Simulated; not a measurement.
## Angle-resolved view of the (111) face of fcc Ag (6-atom slab)

Wanted: the bands by layer, the work function or ionisation potential, and valence spectra of the (111) face of fcc Ag (6-atom slab). Spin–orbit coupling is left out of the bands unless a step names it.

From the literature, measured:
- Work function, clean surface: 4.62 eV (UPS secondary electron cut-off; sputtered and annealed single-crystal surface; 295 K). “Impact of fluorination on interface energetics and growth of pentacene on Ag(111)”, 2020, pmc:7492695.
- Core-level shift, Ag 3d5/2 surface core-level shift magnitude, toward lower binding energy than bulk: 100 meV (core-level photoemission, earlier experiment; clean Ag(111); Literature estimate (Andersen et al.); surface component hard to discern from bulk; this paper's own fit gives 150 meV.). Quoted in “Atomic Undercoordination in Ag Islands on Ru(0001) Grown via Size-Selected Cluster Deposition: An Experimental and Theoretical High-Resolution Core-Level Photoemission Study”, 2021, pmc:8279646.
- Work function, clean Ag(111): 4.72 eV (photoelectric measurement; bulk Ag crystal face, literature value; Literature value quoted for comparison with 3D Ag islands). Quoted in “Spatial inhomogeneity and temporal dynamics of a 2D electron gas in interaction with a 2D adatom gas”, 2017, pmc:5587567.

Main program and level: unnamed code; DFT, PBEsol, plane-wave PAW, default files, scalar-relativistic.

## 1. The structure

The cell holds 6 atoms: 6 Ag. Its edges and angles: a = 2.889 Å, b = 2.889 Å, c = 24.794 Å, α = 90.0°, β = 90.0°, γ = 60.0°. It derives from Ag. How the cell was made: stoichiometric; both faces alike. Regions: L1, 1 atom (1 Ag); L2, 1 atom (1 Ag); L3, 1 atom (1 Ag); mid, 1 atom (1 Ag); rest, 2 atoms (2 Ag). Vacuum lies along c.

## 2. Relaxation

Levels and vacuum steps follow bond lengths, so the atoms are relaxed first. 2 atoms are held to stand for the bulk.

The input, input.yaml:

```yaml
crystal:
  lattice:
    - [2.8888847545, 0.0, 0.0]
    - [1.4444423773, 2.501847586, 0.0]
    - [0.0, 0.0, 24.7938226239]
  atoms:
    - { symbol: Ag, position: [0.0, 0.0, 0.737837924] }
    - { symbol: Ag, position: [0.333333333, 0.333333333, 0.642702755] }
    - { symbol: Ag, position: [0.666666667, 0.666666667, 0.547567585] }
    - { symbol: Ag, position: [0.0, 0.0, 0.452432415] }
    - { symbol: Ag, position: [0.333333333, 0.333333333, 0.357297245] }
    - { symbol: Ag, position: [0.666666667, 0.666666667, 0.262162076] }
kpoints:
  mp_grid: { grid: [12, 12, 1] }
scf:
  occupations: { method: fermi_dirac, width: 0.05 }
  n_extra_bands: 8
hamiltonian:
  xc: pbesol
  pseudopotentials: { kind: paw }
output:
  forces: true
  write_potential: true
  volumetric_format: []
relax:
  f_tol: 0.03
  max_steps: 45
  constraints: [{ sites: [2, 3] }]
```

Started as:

```bash
$ dft run input.yaml --threads 4 --pin off --max-ram 12288MiB --backend cpu --events-out ev --progress --plain --runs-dir out
```

Numbers of over 12 decimals in the logs are rounded to 6 here.

The program printed:

```text
scf.n_extra_bands = 8 over 57 filled bands (N_el = 114.0): the run solves 65 bands
Engine: dft, aarch64-unknown-linux-gnu
Pseudopotentials: kind: paw
Pseudopotential: Ag, paw, valence charge 19, recommended cutoff 420 eV (normal), Ag.paw
Functional definition: PBEsol
  exchange = pbesol_x
  correlation = pbesol_c
Crystal: 6 atoms, lattice volume = 179.199 Å³
Basis set: ecut = 420 eV, 3503 PW (Γ), exchange–correlation on 40×40×360 points (8 copies of the dense FFT grid, shifted against one another)
Bands: 65, of which v1, the nominal top of the filled ones, is band 57 counted from 1 (56 counted from 0)
Symmetry: 12 space group operations
Space group: P-3m1 (ITA 164), of the structure as read, at distance tolerance 5.6e-5 Å
k-points: 19 of 144
Non-local potential: Ag, projectors of the file, l = 0: 3, l = 1: 2, l = 2: 2, l = 3: 1
PAW form: soft (Blöchl's): semilocal exchange-correlation on the pseudo side does not see the compensation charge
PAW frozen core: Ag, regenerated for the run's functional, and the local potential with it (the file was generated under x = pbe(κ = 0.804, μ = 0.219515), c = pbe(β = 0.066725))
PAW one-centre angular grid: Ag, 590 points (default); XC on 64 Gauss nodes
Initial density: superposition of atomic densities (neutral atoms: chi_scale 0, normalization atom), corrected by the library's trained network
Initial wavefunctions: pseudopotential atomic-orbital guess
Functional: x = pbesol(κ = 0.804, μ = 0.123457), c = pbesol(β = 0.046)
SCF iter   1: F=—  HF=-45132.554401 eV  |F-HF|=—  |Δ(HF+E_count)|=         —  Δρ=7.00e-3  dr2=1.43e-1  ethr=1.77e-3  ⟨swp⟩=6.8  Hψ=4725  notcnv=0  defer=8
preconditioner: auto → LDOS  [insulator: Δε(μ)=0.127 eV  Ē_g=8.378 eV  σ=0.050 eV  W_gap=0.54  n_scr=36 (ndim 8)  ℏωp=22.5 eV  f_vac=0.401  D(μ)=1.83/eV (n_scr^D=10)  ε∞_Penn≈8.2  β→1.0]
SCF iter   2: F=—  HF=-45132.586787 eV  |F-HF|=—  |Δ(HF+E_count)|=   3.24e-2  Δρ=1.11e-2  dr2=1.88e-1  ethr=1.25e-4  ⟨swp⟩=2.5  Hψ=2674  notcnv=0  defer=31
SCF iter   3: F=—  HF=-45132.532835 eV  |F-HF|=—  |Δ(HF+E_count)|=   5.40e-2  Δρ=1.52e-3  dr2=3.80e-3  ethr=1.25e-4  ⟨swp⟩=2.1  Hψ=2205  notcnv=0  defer=31
SCF iter   4: F=—  HF=-45132.531785 eV  |F-HF|=—  |Δ(HF+E_count)|=   1.05e-3  Δρ=3.72e-4  dr2=3.98e-4  ethr=3.33e-6  ⟨swp⟩=2.9  Hψ=2570  notcnv=0  defer=31
SCF iter   5: F=—  HF=-45132.531680 eV  |F-HF|=—  |Δ(HF+E_count)|=   1.06e-4  Δρ=5.30e-5  dr2=8.62e-6  ethr=3.49e-7  ⟨swp⟩=2.1  Hψ=1873  notcnv=0  defer=31
SCF iter   6: F=-45132.531680 eV  HF=-45132.531680 eV  |F-HF|=3.91e-7  |Δ(HF+E_count)|=   4.92e-7  Δρ=1.48e-5  dr2=5.68e-7  ethr=7.56e-9  ⟨swp⟩=10.9  Hψ=9714  notcnv=0
SCF 1 converged in 6 iterations: F = -45132.531680 eV  dr2 = 5.68e-7
  greatest PAW one-centre occupation: 1.001 electrons in one spin orbital (limit 2), on the Ag atom at site 3 (counted from 0), in its partial waves of l = 0
relax step   1: F+E_penalty+E_count = -45132.53168000 eV  Δ(F+E_penalty+E_count) = +0.000e0 eV  max|allowed force component| = 1.892e-1 eV/Å  Δτ_max = 0.0000 Å  (6 SCF iters, dr2 threshold 2.25e-5 eV, accepted)
Initial density: handed on by an earlier stage of this run
Initial wavefunctions: those handed on with the density
iter 1 solved again at ethr=8.15e-5 eV; its pass at ethr=3.10e-3 eV (dr2=9.29e-2 eV) is discarded
SCF iter   1: F=—  HF=-45132.576664 eV  |F-HF|=—  |Δ(HF+E_count)|=         —  Δρ=7.63e-3  dr2=1.03e-1  ethr=8.15e-5  ⟨swp⟩=2.0  Hψ=5077  notcnv=0  defer=29
preconditioner: auto → LDOS  [insulator: Δε(μ)=0.113 eV  Ē_g=8.531 eV  σ=0.050 eV  W_gap=0.50  n_scr=36 (ndim 8)  ℏωp=22.5 eV  f_vac=0.416  D(μ)=1.58/eV (n_scr^D=8)  ε∞_Penn≈8.0  β→1.0]
SCF iter   2: F=—  HF=-45132.581532 eV  |F-HF|=—  |Δ(HF+E_count)|=   4.87e-3  Δρ=8.01e-3  dr2=2.19e-1  ethr=8.15e-5  ⟨swp⟩=2.7  Hψ=2372  notcnv=0  defer=29
SCF iter   3: F=—  HF=-45132.541187 eV  |F-HF|=—  |Δ(HF+E_count)|=   4.03e-2  Δρ=1.19e-3  dr2=7.76e-3  ethr=8.15e-5  ⟨swp⟩=2.1  Hψ=2110  notcnv=0  defer=29
SCF iter   4: F=—  HF=-45132.541187 eV  |F-HF|=—  |Δ(HF+E_count)|=   3.69e-7  Δρ=1.20e-3  dr2=2.18e-3  ethr=6.80e-6  ⟨swp⟩=2.0  Hψ=2027  notcnv=0  defer=29
SCF iter   5: F=—  HF=-45132.540672 eV  |F-HF|=—  |Δ(HF+E_count)|=   5.15e-4  Δρ=1.02e-4  dr2=4.35e-5  ethr=1.91e-6  ⟨swp⟩=2.0  Hψ=2024  notcnv=0  defer=31
SCF iter   6: F=—  HF=-45132.540669 eV  |F-HF|=—  |Δ(HF+E_count)|=   2.73e-6  Δρ=3.90e-5  dr2=3.05e-6  ethr=3.81e-8  ⟨swp⟩=2.9  Hψ=1925  notcnv=0  defer=31
SCF iter   7: F=-45132.540670 eV  HF=-45132.540670 eV  |F-HF|=1.19e-7  |Δ(HF+E_count)|=   1.06e-6  Δρ=1.18e-5  dr2=2.84e-7  ethr=1.96e-9  ⟨swp⟩=10.6  Hψ=9307  notcnv=0
SCF 2 converged in 7 iterations: F = -45132.540670 eV  dr2 = 2.84e-7
relax step   2: F+E_penalty+E_count = -45132.54066984 eV  Δ(F+E_penalty+E_count) = -8.990e-3 eV  max|allowed force component| = 1.419e-1 eV/Å  Δτ_max = 0.1948 Å  (7 SCF iters, dr2 threshold 2.24e-6 eV, accepted)
SCF iter   1: F=—  HF=-45132.559797 eV  |F-HF|=—  |Δ(HF+E_count)|=         —  Δρ=2.97e-3  dr2=1.65e-2  ethr=1.43e-4  ⟨swp⟩=4.7  Hψ=3143  notcnv=0  defer=29
preconditioner: auto → LDOS  [insulator: Δε(μ)=0.199 eV  Ē_g=8.495 eV  σ=0.050 eV  W_gap=0.74  n_scr=36 (ndim 8)  ℏωp=22.5 eV  f_vac=0.411  D(μ)=1.56/eV (n_scr^D=8)  ε∞_Penn≈8.0  β→1.0]
SCF iter   2: F=—  HF=-45132.559510 eV  |F-HF|=—  |Δ(HF+E_count)|=   2.88e-4  Δρ=2.66e-3  dr2=3.79e-2  ethr=1.45e-5  ⟨swp⟩=2.9  Hψ=2678  notcnv=0  defer=31  recentre
SCF iter   3: F=—  HF=-45132.554362 eV  |F-HF|=—  |Δ(HF+E_count)|=   5.15e-3  Δρ=6.00e-4  dr2=9.29e-4  ethr=1.45e-5  ⟨swp⟩=2.2  Hψ=2003  notcnv=0  defer=31
SCF iter   4: F=—  HF=-45132.554355 eV  |F-HF|=—  |Δ(HF+E_count)|=   7.71e-6  Δρ=5.20e-4  dr2=5.09e-4  ethr=8.15e-7  ⟨swp⟩=2.7  Hψ=2153  notcnv=0  defer=31
SCF iter   5: F=—  HF=-45132.554225 eV  |F-HF|=—  |Δ(HF+E_count)|=   1.30e-4  Δρ=3.18e-5  dr2=8.79e-6  ethr=4.47e-7  ⟨swp⟩=2.0  Hψ=1973  notcnv=0  defer=31
SCF iter   6: F=-45132.554223 eV  HF=-45132.554224 eV  |F-HF|=1.34e-7  |Δ(HF+E_count)|=   1.22e-6  Δρ=1.73e-5  dr2=6.11e-7  ethr=1.10e-9  ⟨swp⟩=9.5  Hψ=10228  notcnv=0
SCF 3 converged in 6 iterations: F = -45132.554223 eV  dr2 = 6.11e-7
relax step   3: F+E_penalty+E_count = -45132.55422341 eV  Δ(F+E_penalty+E_count) = -1.355e-2 eV  max|allowed force component| = 8.642e-3 eV/Å  Δτ_max = 0.0764 Å  (6 SCF iters, dr2 threshold 1.26e-6 eV, accepted)
iter 1 solved again at ethr=5.37e-10 eV; its pass at ethr=3.10e-3 eV (dr2=6.12e-7 eV) is discarded
SCF iter   1: F=—  HF=-45132.554225 eV  |F-HF|=—  |Δ(HF+E_count)|=         —  Δρ=1.73e-5  dr2=6.12e-7  ethr=5.37e-10  ⟨swp⟩=1.0  Hψ=3040  notcnv=0  defer=31
preconditioner: auto → LDOS  [insulator: Δε(μ)=0.198 eV  Ē_g=8.491 eV  σ=0.050 eV  W_gap=0.73  n_scr=36 (ndim 8)  ℏωp=22.5 eV  f_vac=0.411  D(μ)=1.54/eV (n_scr^D=8)  ε∞_Penn≈8.0  β→1.0]
SCF iter   2: F=—  HF=-45132.554224 eV  |F-HF|=—  |Δ(HF+E_count)|=   1.17e-6  Δρ=2.22e-5  dr2=1.22e-6  ethr=5.36e-10  ⟨swp⟩=2.1  Hψ=2224  notcnv=0  defer=31
SCF iter   3: F=-45132.554224 eV  HF=-45132.554224 eV  |F-HF|=6.44e-8  |Δ(HF+E_count)|=   2.85e-7  Δρ=4.49e-6  dr2=7.50e-8  ethr=8.77e-11  ⟨swp⟩=8.3  Hψ=9380  notcnv=0
SCF 4 converged in 3 iterations: F = -45132.554224 eV  dr2 = 7.50e-8
relax step   4: F+E_penalty+E_count = -45132.55422365 eV  Δ(F+E_penalty+E_count) = -2.333e-7 eV  max|allowed force component| = 8.665e-3 eV/Å  Δτ_max = 0.0000 Å  (3 SCF iters, accepted)
NSCF: frozen V_eff on 19 k-points
the band table was solved once a step of the walk had ended and its energy, with any forces and stress, was formed, with the checks that follow a solve (5594 applications of the Hamiltonian). They found nothing against the state; the energy, forces and stress were not computed again (output.eigenvalues in the input reference)
WARN: The output density's exchange-correlation potential varies sharply where the density is thin. Do not read a vacuum level from v_tot or v_xc, or from such a field of the output density. On a cell that repeats whose density bears no net charge and no dipole along the vacuum's axis use v_es (v_loc + v_h of the components); under efield.dipole_correction with no amplitude use v_es + v_field, which holds any externa [...]
SCF converged after 3 iterations
Free energy (F): -45132.554224 eV
Harris-Foulkes:  -45132.554224 eV  (|F-HF|=6.44e-8)
Internal energy: -45132.540426 eV  (E = F + TS)
E sigma→0 (E₀):  -45132.547325 eV
Entropy (-TS):   -0.013798 eV (-2.300 meV/atom)
Fermi energy:    7.893138 eV
--- Per-component energies (eV) ---
  E_band       = -2474.034079
  E_kinetic    = 3163.837664
  E_local      = -146568.009788  (includes V_loc(G=0)·N_el)
  E_nonlocal   = 495.973826
  E_hartree    = 72153.639306
  E_xc         = -1100.757588
  E_vxc        = -1404.356370  (∫ρ·V_xc dr)
  E_paw        = -23008.196971  (= ΣΔE_a)
  E_vpaw       = -2468.805152  (= ΣTr[D̂ρ^β])
  E_aug_tail   = 0.001791  (compensation charges beyond the density's cutoff)
  E_ewald      = 49729.034900
  E_core_change = 1.936434  (= ΣΔE_core)
  E_smearing   = -0.013798  (= −TS)
  E_closure    = -0.000000  (closes the sum)
  Σ components = -45132.554224   (vs F -45132.554224, Δ=0.00e0)
--- Forces (eV/Å), atoms counted from 1 ---
  atom   1  Ag    -0.00000000    -0.00000000     0.00676919
  atom   2  Ag    -0.00000000     0.00000000     0.00866466
  atom   3  Ag    -0.00000000    -0.00000000    -0.19112417
  atom   4  Ag     0.00000000     0.00000000     0.19112417
  atom   5  Ag     0.00000000    -0.00000000    -0.00866466
  atom   6  Ag     0.00000000     0.00000000    -0.00676919
  max |Σ_I F_I| component: 9.54e-18 eV/Å
--- Band table (eV; the first three rows and the last of 19) ---
  k-point 0: bands = [... 53 lower, 4.5239, 4.8162, 4.8162, 4.9768, 4.9768, 5.5578, 7.3741, 8.0164, ... 4 higher]
  k-point 1: bands = [... 53 lower, 4.5311, 4.6671, 4.8232, 4.9861, 4.9876, 6.0581, 7.7058, 8.4563, ... 4 higher]
  k-point 2: bands = [... 53 lower, 4.5446, 4.6856, 4.8391, 5.0095, 5.5298, 6.8490, 8.4912, 9.5113, ... 4 higher]
  k-point 18: bands = [... 53 lower, 4.9294, 11.1098, 11.1098, 11.1104, 11.5431, 11.5431, 11.8052, 12.1698, ... 4 higher]
--- Relaxed structure (4 steps of the walk, 4 accepted, 0 SCFs on fresh bases) ---
  F+E_penalty+E_count = -45132.55422365 eV   max|allowed force component| = 8.665e-3 eV/Å
  atoms:
    - { symbol: Ag, position: [0, -3.035249815544109e-18, 0.733060] }
    - { symbol: Ag, position: [0.333333, 0.333333, 0.640331] }
    - { symbol: Ag, position: [0.666667, 0.666667, 0.547567585] }
    - { symbol: Ag, position: [0.0, 0.0, 0.452432415] }
    - { symbol: Ag, position: [0.333333, 0.333333, 0.359669] }
    - { symbol: Ag, position: [0.666667, 0.666667, 0.266940] }
```

It took 10 s on 4 threads of Arm Neoverse V1, shared host; peak memory 0.62 GiB.

Relaxation path:

```csv
step,energy less that of the first step (eV),largest force component (eV/Å)
1,0.0000,0.1892
2,-0.0090,0.1419
3,-0.0225,0.0086
4,-0.0225,0.0087
```

Forces are held to the 12 operations that the run works with; a distortion that breaks them can't arise in this run.

The atoms that moved most (Å):

```csv
atom,dx,dy,dz,length
Ag6,0.000,0.000,0.118,0.118
Ag1,0.000,0.000,-0.118,0.118
Ag5,0.000,0.000,0.059,0.059
Ag2,0.000,0.000,-0.059,0.059
```

The relaxed structure:

```cif
data_structure
_symmetry_space_group_name_H-M 'P 1'
_symmetry_Int_Tables_number 1
_cell_length_a 2.8889
_cell_length_b 2.8889
_cell_length_c 24.7938
_cell_angle_alpha 90.000
_cell_angle_beta 90.000
_cell_angle_gamma 60.000
_cell_volume 179.20
loop_
_atom_site_label
_atom_site_type_symbol
_atom_site_fract_x
_atom_site_fract_y
_atom_site_fract_z
_atom_site_occupancy
Ag1 Ag 0.00000 0.00000 0.73306 1
Ag2 Ag 0.33333 0.33333 0.64033 1
Ag3 Ag 0.66667 0.66667 0.54757 1
Ag4 Ag 0.00000 0.00000 0.45243 1
Ag5 Ag 0.33333 0.33333 0.35967 1
Ag6 Ag 0.66667 0.66667 0.26694 1
```

This step gave:

```yaml
free_energy: -45132.5542 eV
energy_at_zero_smearing: -45132.5473 eV
smearing_term_ts: 0.01380 eV
fermi_energy: 7.893 eV
symmetry_operations: 12
work_function_upper_face: 4.544 eV
work_function_lower_face: 4.544 eV
```

The relaxation ends 3.8 meV an atom lower, with a largest force component of 0.0087 eV/Å on the free atoms.

## 3. Layer-resolved bands, DOS and potential

This is the main run. States are solved along the surface zone's path and weighed by where they lie along the normal, since photoemission sees the top layers.

The input, input.yaml:

```yaml
crystal:
  lattice:
    - [2.8888847545, 0.0, 0.0]
    - [1.4444423773, 2.501847586, 0.0]
    - [0.0, 0.0, 24.7938226239]
  atoms:
    - { symbol: Ag, position: [0.0, 0.0, 0.7330597474] }
    - { symbol: Ag, position: [0.3333333333, 0.3333333333, 0.6403310479] }
    - { symbol: Ag, position: [0.6666666667, 0.6666666667, 0.547567585] }
    - { symbol: Ag, position: [0.0, 0.0, 0.452432415] }
    - { symbol: Ag, position: [0.3333333333, 0.3333333333, 0.3596689521] }
    - { symbol: Ag, position: [0.6666666667, 0.6666666667, 0.2669402526] }
kpoints:
  mp_grid: { grid: [18, 18, 1] }
scf:
  occupations: { method: fermi_dirac, width: 0.05 }
  n_extra_bands: 8
hamiltonian:
  xc: pbesol
  pseudopotentials: { kind: paw }
output:
  forces: true
  write_potential: true
  volumetric_format: []
  efg: { contact_densities: true }
  dos:
    projected: true
    de: 0.05
    e_range: [-30, 12]
    method: { smearing: { sigma: 0.15, scheme: gaussian } }
  eigenstates:
    kpoints:
      - [-0.33333333, 0.33333333, 0.0]
      - [-0.36666667, 0.31666667, 0.0]
      - [-0.4, 0.3, 0.0]
      - [-0.43333333, 0.28333333, 0.0]
      - [-0.46666667, 0.26666667, 0.0]
      - [0.5, 0.25, 0.0]
      # [... 40 more points ...]
      - [-0.36666667, 0.26666667, 0.0]
      - [-0.35, 0.3, 0.0]
    e_range: [-8.0, 4.0]
    unfold:
      supercell_matrix: [[1, 0, 0], [0, 1, 0], [0, 0, 1]]
      layers:
        axis: 3
        edges: [0.10561, 0.406051, 0.406151, 0.593849, 0.593949, 0.894389]
```

The program printed:

```text
[...]
Ag: output.efg is read without spin–orbit coupling, which moves field gradients at and beside such atoms by some per cent and up to a factor of two; PAW files take it under magnetization.noncollinear and magnetization.spin_orbit
[...]
Crystal: 6 atoms, lattice volume = 179.199 Å³
Basis set: ecut = 420 eV, 3503 PW (Γ), exchange–correlation on 40×40×360 points (8 copies of the dense FFT grid, shifted against one another)
Bands: 65, of which v1, the nominal top of the filled ones, is band 57 counted from 1 (56 counted from 0)
Symmetry: 12 space group operations
[...]
k-points: 37 of 324
[...]
SCF iter   1: F=—  HF=-45132.595305 eV  |F-HF|=—  |Δ(HF+E_count)|=         —  Δρ=6.96e-3  dr2=9.05e-2  ethr=1.77e-3  ⟨swp⟩=6.7  Hψ=9193  notcnv=0  defer=19
[...]
SCF iter   7: F=-45132.575977 eV  HF=-45132.575977 eV  |F-HF|=3.06e-8  |Δ(HF+E_count)|=   2.15e-8  Δρ=6.78e-6  dr2=8.64e-8  ethr=8.77e-11  ⟨swp⟩=16.8  Hψ=19458  notcnv=0
SCF 1 converged in 7 iterations: F = -45132.575977 eV  dr2 = 8.64e-8
[...]
NSCF: frozen V_eff on 48 k-points
[...]
SCF converged after 7 iterations
Free energy (F): -45132.575977 eV
[...]
Internal energy: -45132.562086 eV  (E = F + TS)
E sigma→0 (E₀):  -45132.569032 eV
Entropy (-TS):   -0.013890 eV (-2.315 meV/atom)
Fermi energy:    7.837180 eV
[...]
--- Forces (eV/Å), atoms counted from 1 ---
  atom   1  Ag    -0.00000000    -0.00000000     0.02894926
  atom   2  Ag    -0.00000000     0.00000000     0.00911031
  atom   3  Ag    -0.00000000    -0.00000000    -0.16227941
  atom   4  Ag     0.00000000     0.00000000     0.16227941
  atom   5  Ag     0.00000000    -0.00000000    -0.00911031
  atom   6  Ag     0.00000000     0.00000000    -0.02894926
  max |Σ_I F_I| component: 1.04e-17 eV/Å
--- PAW observables at the nuclei: V_zz in 10²¹ V/m², potentials from the cell's mean, atoms counted from 1 ---
  atom   1  Ag V_zz =    +5.422354   η = 0.0000   by run symmetry: allowed
            electrostatic potential = -7473.149193 V   contact ρ = 947004.867654 e/Å³
  atom   2  Ag V_zz =    +0.278447   η = 0.0000   by run symmetry: allowed
            electrostatic potential = -7472.946297 V   contact ρ = 947000.037464 e/Å³
  atom   3  Ag V_zz =    +0.424873   η = 0.0000   by run symmetry: allowed
            electrostatic potential = -7472.962303 V   contact ρ = 947000.245439 e/Å³
  atom   4  Ag V_zz =    +0.424873   η = 0.0000   by run symmetry: allowed
            electrostatic potential = -7472.962303 V   contact ρ = 947000.245439 e/Å³
  atom   5  Ag V_zz =    +0.278447   η = 0.0000   by run symmetry: allowed
            electrostatic potential = -7472.946297 V   contact ρ = 947000.037464 e/Å³
  atom   6  Ag V_zz =    +5.422354   η = 0.0000   by run symmetry: allowed
            electrostatic potential = -7473.149193 V   contact ρ = 947004.867654 e/Å³
--- Band table (eV; the first three rows and the last of 37) ---
  k-point 0: bands = [... 53 lower, 4.5450, 4.8310, 4.8310, 4.9790, 4.9790, 5.5647, 7.3926, 8.0299, ... 4 higher]
  k-point 1: bands = [... 53 lower, 4.5478, 4.7913, 4.8338, 4.8826, 4.9830, 5.8353, 7.5461, 8.2331, ... 4 higher]
  k-point 2: bands = [... 53 lower, 4.5538, 4.6245, 4.8414, 4.9944, 5.1495, 6.3150, 7.9496, 8.7709, ... 4 higher]
  k-point 36: bands = [... 53 lower, 4.9275, 11.1031, 11.1046, 11.1046, 11.5428, 11.5428, 11.8168, 12.1935, ... 4 higher]
```

Elapsed: 14 s, on 4 threads; peak memory 0.79 GiB.

This step gave:

```yaml
free_energy: -45132.5760 eV
energy_at_zero_smearing: -45132.5690 eV
smearing_term_ts: 0.01389 eV
fermi_energy: 7.837 eV
zero_of_energy: Fermi level
share_of_occupied_states_in_no_projected_shell: 0.011 of the occupied states in the window
dos_at_the_fermi_level: 1.655 states/eV/cell
work_function_upper_face: 4.587 eV
work_function_lower_face: 4.587 eV
```

(Part 1 of 2 ends here.)

[Logs are printed without paths, hosts, clocks, repeated set-up lines and the standing remarks that a program may print on its own settings, such as how far it seeks lower states.]

[Hosts, paths, dates, database ids (printed as entryN), source tags and the programs' standing remarks are cut or masked in the printed files.]

[Maps of the electrostatic potential energy from the program leave out the sawtooth potential of an applied field or a dipole correction, so their vacuum need not be flat; work functions include it.]
